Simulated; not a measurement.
# The substitutional impurity I_F in LiF (Fm-3m) at charge −1, part 2 of 2

How does the lattice of LiF (Fm-3m) respond to I_F at charge −1, and which states lie at the filling edge? The model is a cell of 54 host atoms with 1 F taken out and 1 I put in.

Plane-wave PAW DFT, PBEsol; relaxation and single points of a defect supercell at fixed charge in a uniform background.

So far: The structure; Relaxation, PBEsol.

## (3) Levels and charges at this geometry

Level of this step: plane-wave PAW DFT, PBEsol; single point of a charged defect supercell on the structure relaxed with PBEsol; PAW set soft_1.

The relaxed structure is kept and the sampling changed to a 2×2×2 shifted mesh. This run also reports how far each state near the gap is spread, and the spin density at the nuclei.

The sampling is now a 2×2×2 shifted mesh.

Input file qm1_M1.point/input.yaml:

```yaml
crystal:
  checkpoint: "../qm1_M1.relax.run"
  host: checkpoint
total_charge: -1
basis:
  ecutwfc: 420
  xc_grid: 2
hamiltonian:
  xc: pbesol
  pseudopotentials: { kind: paw, paw: { folder: soft_1 }, xc_functional: pbe }
kpoints:
  mp_grid: { grid: [2, 2, 2], shift: [0.5, 0.5, 0.5] }
magnetization:
  spin_polarized: true
  initial_magnetization: 1
  spin_locking: { lock_magnetization: hard }
scf:
  occupations: { method: fermi_dirac, width: 0.01 }
  max_iter: 60
output:
  forces: true
  eigenvalues: true
  charged_corrections:
    epsilon: 2.09
    static_epsilon: 9.46
    defect_position: [0.5, 0.5, 0.5]
  eigenstates: { localisation: true }
  populations: true
  efg: {}
  band_densities: [{ bands: [v1, v1] }, { bands: [c1, c1] }]
  write_density: true
  write_potential: true
  volumetric_format: npy
checkpoint:
  read: "../qm1_M1.relax.run"
  write: "../qm1_M1.point.run"
  compress: false
  write_wavefunctions: false
  write_every: 100000
```

The run is started by

```console
$ dft run input.yaml --threads 4 --pin off --max-ram 7536MiB --backend cpu --events-out ev --progress --plain --runs-dir out
```

Numbers of over 12 decimals in the logs are rounded to 6 here.

Output:

```text
[...]
crystal.checkpoint: the structure is that of <dir>, a `relax` run, at its step 6: its result, under pbesol at a charge of -1 e; 54 atoms read, 0 with a starting moment; crystal.structure_sha256 for this input is
I: output.efg is read without spin–orbit coupling, which moves field gradients at and beside such atoms by some per cent and up to a factor of two; PAW files take it under magnetization.noncollinear and magnetization.spin_orbit
[...]
Crystal: 54 atoms, lattice volume = 434.138 Å³
Basis set: ecut = 420 eV, 8441 PW (Γ), exchange–correlation on 120×120×120 points (8 copies of the dense FFT grid, shifted against one another)
Bands: 195, of which v1, the nominal top of the filled ones, is band 141 counted from 1 (140 counted from 0)
Symmetry: 1 space group operations
[...]
k-points: 4 of 8 (time reversal used)
[...]
Stability of the state it starts from, as read at its close in the collinear treatment: not read negative (Ritz values of 1 − χ₀K, real part plus size of imaginary part, from 1.1 to 1.2, by its mixing steps under no symmetry); [...]
Starting moments: Σ|m| = 1 μB on 54 of 54 sites; this step starts from the density that it was given
[...]
iter 1 solved again at ethr=1.23e-6 eV; its pass at ethr=3.10e-3 eV (dr2=3.45e-3 eV) is discarded
[...]
SCF iter   8: F=-33791.670241 eV  HF=-33791.670241 eV  |F-HF|=7.93e-10  |Δ(HF+E_count)|=   1.16e-9  Δρ=3.22e-7 (↑3.15e-7 ↓3.22e-7)  dr2=9.84e-10  dr2_m=1.10e-11  M=1.000 μB ∫|m|=1.020 μB  ethr=1.44e-12  ⟨swp⟩=6.0  Hψ=6299  notcnv=0
SCF 1 converged in 8 iterations: F = -33791.670241 eV  dr2 = 9.84e-10
[...]
SCF converged after 8 iterations
[...]
Magnetization: 1.0000 μB (141.0000 up, 140.0000 down)
Absolute magnetization: 1.0209 μB (∫|ρ↑−ρ↓|, with the PAW one-centre terms)
[...]
Per-site moments (μB) at R_I (Å): [(0.00535395, 0.794413), (0.0043107, 0.817080), (0.00623975, 0.786395), [... 51 left out ...]
Free energy (F): -33791.670241 eV
[...]
Internal energy: -33791.670224 eV  (E = F + TS)
E sigma→0 (E₀):  -33791.670233 eV
Entropy (-TS):   -0.000017 eV (-0.000 meV/atom)
Fermi energy:    11.456544 (↑ 11.729695, ↓ 7.818248) eV
[...]
--- Forces (eV/Å), atoms counted from 1 ---
  atom   1  Li     0.00026022     0.00012195    -0.00028569
  atom   2  F      0.00725178     0.01175902     0.00797317
  [... 13 atoms left out ...]
  atom  16  F      0.00356779     0.01517325    -0.00126379
  [... 11 atoms left out ...]
  atom  28  I      0.00114953     0.00031132     0.00062745
  atom  29  Li     0.00801831     0.00949990     0.00373968
  [... 2 atoms left out ...]
  atom  32  F     -0.00352202     0.01438876     0.00474037
  atom  33  Li     0.00103736     0.00265754    -0.00119500
  [... 1 atom left out ...]
  atom  35  Li    -0.00395856    -0.00748371     0.00009724
  [... 8 atoms left out ...]
  atom  44  F      0.01521694     0.00065910     0.00835894
  atom  45  Li     0.00303789     0.00768939    -0.00071925
  [... 1 atom left out ...]
  atom  47  Li    -0.00136273    -0.00305805     0.00089032
  [... 3 atoms left out ...]
  atom  51  Li    -0.00820259    -0.00912211    -0.00293579
  [... 3 atoms left out ...]
  max |Σ_I F_I| component: 8.20e-8 eV/Å
--- PAW observables at the nuclei: V_zz in 10²¹ V/m², potentials from the cell's mean, atoms counted from 1 ---
  [... 30 lines on atoms farther from the defect left out ...]
  atom  16  F  V_zz =    -2.705303   η = 0.4714   by run symmetry: allowed
            electrostatic potential = -735.776089 V   contact ρ = 3115.707314 e/Å³   contact ρ_s (e/Å³): all electrons +0.634754, valence +0.655090
  [... 22 lines on atoms farther from the defect left out ...]
  atom  28  I  V_zz =    +0.428919   η = 0.3733   by run symmetry: allowed
[...]
atom  29  Li V_zz =    -0.107615   η = 0.3560   by run symmetry: allowed
[...]
atom  32  F  V_zz =    -2.713161   η = 0.4479   by run symmetry: allowed
[...]
atom  33  Li V_zz =    -0.105002   η = 0.3172   by run symmetry: allowed
[...]
atom  35  Li V_zz =    -0.105901   η = 0.2877   by run symmetry: allowed
[...]
atom  44  F  V_zz =    -2.698250   η = 0.4808   by run symmetry: allowed
[...]
atom  45  Li V_zz =    -0.106478   η = 0.3024   by run symmetry: allowed
[...]
atom  47  Li V_zz =    -0.104416   η = 0.3106   by run symmetry: allowed
[...]
atom  51  Li V_zz =    -0.107484   η = 0.3474   by run symmetry: allowed
[...]
--- Charged-cell corrections in eV (Makov–Payne, q = -1.000 e, ε = 2.090 of the electrons, 9.460 with the ions) ---
[...]
E_corr1          = +1.314032  (monopole, q²α_M/2εL)
  F Makov-Payne    = n/a  (the rows are of the electrons' constant alone; dft place-levels tells what screens the charge)
[...]
--- Band table (eV; the first three rows and the last of 8) ---
[...]
[... further k-points left out ...]
--- Löwdin populations: 54 sites ---
  site symbol       q [e]    m [muB]
     0     Li      2.2582     0.0395
     1      F      7.7277     0.0093
  [... 13 atoms left out ...]
    15      F      7.7317     0.0073
  [... 11 atoms left out ...]
    27      I     17.4451     0.0227
    28     Li      2.2687     0.0179
  [... 2 atoms left out ...]
    31      F      7.7318     0.0073
    32     Li      2.2689     0.0180
  [... 1 atom left out ...]
    34     Li      2.2686     0.0177
  [... 8 atoms left out ...]
    43      F      7.7319     0.0074
    44     Li      2.2687     0.0178
  [... 1 atom left out ...]
    46     Li      2.2688     0.0178
  [... 3 atoms left out ...]
    50     Li      2.2686     0.0179
  [... 3 atoms left out ...]
  spilling = 0.006154 (of n_electrons = 281.000000)
--- Band densities, each state counted as filled ---
  window                                       electrons  max residual (eV)  cut levels
  bands: [v1, v1]                    1.000000 + 1.000000             1.6e-4           0
  bands: [c1, c1]                    1.000000 + 1.000000             4.8e-4           0
```

Elapsed: 80 s, on 4 threads of Arm Neoverse V1, shared host; peak memory 2 GiB; 4.9 min of CPU time.

Reading the cycles: dr2 is the Hartree energy of the density residual (eV), the measure of convergence; HF is the Harris–Foulkes estimate of the energy, which meets the free energy F at convergence.

Under PBEsol at a 2×2×2 shifted mesh the largest force component on this structure is 0.02 eV/Å.

From eigenstates.tsv, first k-point; energies on the run's zero. The participation number counts the atoms that a state is spread over, of 54; bands count from 0.

| spin | band | energy (eV) | occupation | participation | largest share on | share |
| --- | --- | --- | --- | --- | --- | --- |
| down | 134 | 1.646 | 1.00 | 15.5 | F22 | 0.12 |
| down | 135 | 1.673 | 1.00 | 11.6 | F54 | 0.15 |
| down | 136 | 1.692 | 1.00 | 13.9 | F48 | 0.11 |
| down | 137 | 4.211 | 1.00 | 3.7 | I28 | 0.50 |
| down | 138 | 4.355 | 1.00 | 3.8 | I28 | 0.49 |
| down | 139 | 4.363 | 1.00 | 3.8 | I28 | 0.49 |
| down | 140 | 11.270 | 0.00 | 52.5 | F6 | 0.02 |
| down | 141 | 11.905 | 0.00 | 37.4 | I28 | 0.07 |
| down | 142 | 12.099 | 0.00 | 31.5 | I28 | 0.07 |
| down | 143 | 12.154 | 0.00 | 34.1 | I28 | 0.07 |
| down | 144 | 12.256 | 0.00 | 47.5 | Li31 | 0.03 |
| up | 135 | 1.661 | 1.00 | 11.5 | F54 | 0.15 |
| up | 136 | 1.681 | 1.00 | 13.8 | F48 | 0.11 |
| up | 137 | 4.203 | 1.00 | 3.7 | I28 | 0.50 |
| up | 138 | 4.348 | 1.00 | 3.8 | I28 | 0.49 |
| up | 139 | 4.356 | 1.00 | 3.8 | I28 | 0.49 |
| up | 140 | 11.124 | 1.00 | 52.2 | F6 | 0.02 |
| up | 141 | 11.809 | 0.00 | 38.1 | I28 | 0.06 |
| up | 142 | 12.007 | 0.00 | 32.3 | I28 | 0.07 |
| up | 143 | 12.066 | 0.00 | 35.0 | I28 | 0.07 |
| up | 144 | 12.114 | 0.00 | 47.6 | Li31 | 0.03 |
| up | 145 | 12.493 | 0.00 | 38.9 | F6 | 0.05 |

Löwdin populations of the atoms near the centre, and their excess over far atoms of the same element, which can also hold differences between inequivalent host sites (the log counts sites from 0):

| atom | distance from the centre (Å) | electrons | excess |
| --- | --- | --- | --- |
| I28 | 0.00 | 17.445 | - |
| Li33 | 2.35 | 2.269 | 0.018 |
| Li51 | 2.35 | 2.269 | 0.017 |
| Li35 | 2.36 | 2.269 | 0.017 |
| Li45 | 2.36 | 2.269 | 0.017 |
| Li29 | 2.36 | 2.269 | 0.017 |
| Li47 | 2.36 | 2.269 | 0.017 |
| F16 | 2.95 | 7.732 | 0.003 |

The atoms' spheres hold 0.25 of the 1 μB, none over 0.01 μB.

Contact couplings A = (2/3) μ0 ge μB gN μN ρs / (2S h), for each element's most abundant magnetic isotope:

| atom | isotope | distance from the centre (Å) | contact spin density (e/Å³) | A (MHz) |
| --- | --- | --- | --- | --- |
| F50 | 19F | 4.08 | 1.26 | 783.2 |
| F6 | 19F | 4.08 | 1.26 | 782.8 |
| F38 | 19F | 4.08 | 1.25 | 779.6 |
| F14 | 19F | 4.08 | 1.25 | 779.0 |
| F18 | 19F | 4.08 | 1.25 | 777.1 |
| F42 | 19F | 4.09 | 1.24 | 776.1 |
| F2 | 19F | 4.90 | 0.991 | 618.1 |
| F54 | 19F | 4.90 | 0.988 | 615.7 |
| F52 | 19F | 4.90 | 0.941 | 586.7 |
| F4 | 19F | 4.90 | 0.938 | 585.0 |

Spin density in the ac plane at fractional y = 0.500, through the centre, with atoms of F and I within 0.45 Å of it.

Values in units of 1e-2 e/Å³, 13 rows by 16 columns, each cell a mean:
```
0.1 0.0 0.1 0.2 0.3 0.3 0.1 0.0 0.0 0.1 0.2 0.1 0.1 0.1 0.2 0.2
0.1 0.2 0.8 0.1 0.2 0.2 0.0 0.4 0.7 0.1 0.2 0.1 0.3 0.8 0.1 0.2
0.3 0.1 0.2 0.2 0.0 0.1 0.1 0.1 0.5 0.0 0.2 0.3 0.1 0.8 0.4 0.1
0.3 0.4 0.2 0.1 0.0 0.0 0.0 0.0 0.0 0.1 0.3 0.4 0.3 0.1 0.0 0.1
0.2 0.2 0.2 0.2 0.1 0.0 0.1 0.1 0.0 0.1 0.2 0.3 0.2 0.2 0.2 0.2
0.1 0.1 0.2 0.0 0.0 0.0 0.1 0.1 0.1 0.0 0.1 0.1 0.1 0.3 0.1 0.1
0.1 0.2 0.9 0.4 0.0 0.0 0.1 0.0 0.0 0.1 0.0 0.0 0.1 0.8 0.5 0.0
0.1 0.1 0.1 0.1 0.1 0.1 0.1 0.1 0.1 0.2 0.0 0.0 0.1 0.1 0.0 0.0
0.2 0.2 0.2 0.3 0.3 0.3 0.2 0.0 0.0 0.0 0.0 0.0 0.1 0.2 0.3 0.3
0.2 0.0 0.1 0.2 0.4 0.3 0.1 0.0 0.0 0.0 0.1 0.0 0.0 0.1 0.3 0.4
0.2 0.1 1.2 0.5 0.1 0.3 0.1 0.5 0.5 0.0 0.1 0.1 0.1 0.6 0.2 0.2
0.2 0.2 0.2 0.3 0.0 0.2 0.1 0.2 0.5 0.0 0.2 0.3 0.1 0.3 0.5 0.0
0.1 0.2 0.2 0.2 0.2 0.2 0.2 0.1 0.0 0.0 0.2 0.3 0.3 0.2 0.1 0.0
```
Columns run along a (8.5 Å), rows up along c (8.5 Å). Atoms in or near the plane, at fractional coordinates: F at (0.17, 0.17), F at (0.15, 0.50), F at (0.15, 0.85), F at (0.51, 0.15), I at (0.50, 0.50), F at (0.50, 0.85), F at (0.85, 0.15), F at (0.85, 0.50), F at (0.83, 0.83).

Valence density in the ac plane at fractional y = 0.500, through the centre, with atoms of F and I within 0.45 Å of it. It is the smooth field of the valence electrons, not physical close to the nuclei.

Values in e/Å³, 13 rows by 16 columns, each cell a mean:
```
 0  1  1  0  0  0  1  1  1  0  0  0  1  0  0  0
 0  3  9  3  0  0  1  7  7  1  0  0  4  7  2  0
 0  1  4  4  1  0  0  2  5  2  0  0  2  7  4  0
 0  0  0  0  0  0  0  0  0  0  0  0  0  0  1  0
 0  0  0  0  0  0  1  1  0  0  0  0  0  0  0  0
 0  2  4  1  0  0  2  6  4  1  0  0  2  4  1  0
 0  2  9  5  0  0  1  8 12  4  0  0  2  9  6  1
 0  0  1  2  0  0  0  1  4  2  1  0  0  1  2  1
 0  0  0  0  0  0  0  0  0  0  0  0  0  0  0  0
 0  1  2  0  0  0  0  1  1  0  0  0  1  1  0  0
 0  2  9  6  1  0  1  6  7  1  0  0  3  8  3  0
 0  0  2  4  1  0  0  2  6  2  0  0  1  5  5  1
 0  0  0  0  0  0  0  0  0  0  0  0  0  0  1  0
```
Columns run along a (8.5 Å), rows up along c (8.5 Å). Atoms in or near the plane, at fractional coordinates: F at (0.17, 0.17), F at (0.15, 0.50), F at (0.15, 0.85), F at (0.51, 0.15), I at (0.50, 0.50), F at (0.50, 0.85), F at (0.85, 0.15), F at (0.85, 0.50), F at (0.83, 0.83).

Electrostatic potential energy in the ac plane at fractional y = 0.500, through the centre, with atoms of F and I within 0.45 Å of it. With pseudopotentials it is smooth inside the atoms' cores, unlike the true potential.

Values in eV, 13 rows by 16 columns, each cell a mean:
```
  8   1   0   7   7   8   5  -3   5   8   8   8   4   6   8   8
  8 -16 -36 -15   7   8   0 -33 -29   1   8   7 -21 -29  -4   8
  8   3 -20 -24   5   8   7  -9 -27  -7   8   8  -4 -31 -24   6
  8   8   8   7   9   8   7   8   8   8   8   7   8   5   3   8
  8   7   8   8   8   5  -5  -8   2   8   9   8   8   8   8   8
  8 -13 -20   2   8   2 -27 -21 -22  -8   7   9  -8 -19   0   8
  8  -9 -36 -25   6   7 -16 -14   0 -26  -1   8  -5 -36 -29   4
  8   7  -1  -6   7   9   5 -13 -24 -29  -5   7   8  -1  -9   5
  8   8   8   8   8   9   9   8   3   0   5   8   9   8   8   8
  8   0  -7   5   8   8   7   1   6   8   8   8   3   2   7   8
  8  -8 -36 -26   5   8   3 -30 -30   0   8   8 -15 -35 -15   7
  8   7 -10 -21   2   8   8  -8 -29 -13   7   7   3 -23 -26   3
  8   8   8   8   8   8   8   8   6   6   8   8   8   7   5   8
```
Columns run along a (8.5 Å; values clipped at the 3rd and 97th percentile), rows up along c (8.5 Å). Atoms in or near the plane, at fractional coordinates: F at (0.17, 0.17), F at (0.15, 0.50), F at (0.15, 0.85), F at (0.51, 0.15), I at (0.50, 0.50), F at (0.50, 0.85), F at (0.85, 0.15), F at (0.85, 0.50), F at (0.83, 0.83).

From the caveats of place-levels on the PBEsol run of this state at a 2×2×2 shifted mesh, each cut to its opening words:

- charge −1 (1 μB): it parts from the run at its places by a charge that spreads by about 2.3 Å along one vector (1.2 Å or more is wide), by its potential at epsilon 2.09, taken [...]
- charge −1 (1 μB): a band-filling correction moves a carrier to the host's band edge, which changes its energy by -0.786 eV
- charge −1 (1 μB): its alignment with the host at atomic sites is doubtful: the cell is too small to show whether the defect's potential has decayed: take a larger one
- charge −1 (1 μB): its moments are held at its close (magnetization.spin_locking), by a field of 0.187 eV a Bohr magneton, and its energy and levels are of the state that this [...]

## (4) Results

```yaml
charge: −1
total_moment: 1.00 μB, locked in the input
energy_gained_in_the_first_finished_relaxation_of_this_state_as_set_up: 5.25 eV, from the randomly displaced start
largest_displacement_from_the_ideal_sites: 0.39 Å
neighbours_of_i28: Li 2.36, Li 2.36, Li 2.36, Li 2.36, Li 2.36, Li 2.36 Å
move_of_i28_off_its_site: 0.00 Å
states_at_the_filling_edge: highest filled above lowest empty
```

At charge −1 the cell relaxes by 5.25 eV from its start (a figure that depends in part on that start) in its first finished relaxation; after the last one (PBEsol) atoms stand up to 0.39 Å from the ideal sites. place-levels (PBEsol) holds charge −1 at 1 μB, and puts (0/−1) at 9.13 eV (with band filling) above the valence top, with a gap of 9.06 eV. The energy fell by 5.255 eV from the randomly displaced start; against the sites as typed, Li29 ends farthest off, by 0.39 Å. Against a neutral run at the same places, place-levels reads the difference in charge as wide (2.26 Å where it is widest against the cell, wide from 1.20 Å); the carrier so read can be that of either run. Under PBEsol at a 2×2×2 shifted mesh, the highest filled level lies above the lowest empty one, over k-points or spin channels, under a smearing of 0.01 eV. Under PBEsol at a 2×2×2 shifted mesh, the place-levels run that reads this state adds a band-filling term of -0.79 eV, which it does where it finds carriers beyond a band edge of the host. Under PBEsol the spin or a carrier reads as spread out; as far as it is, those hyperfine couplings shrink as the cell grows and aren't those of a centre alone. Keep in mind: the images are only 8.5 Å apart; PBEsol makes the gap too small and tends to spread out bound carriers; spin–orbit coupling, which can matter with heavy atoms, is left out.

[Logs are printed without paths, hosts, clocks, repeated set-up lines and the standing remarks that a program may print on its own settings, such as how far it seeks lower states.]

[Hosts, paths, dates, database ids (printed as entryN), source tags and the programs' standing remarks are cut or masked in the printed files.]

[A defect's name tells the site on which it was built; relaxed atoms can leave that site.]

[For some hosts the program warned that the k-mesh of the response run may be too coarse for force constants and the static dielectric constant; such warnings are not shown here.]
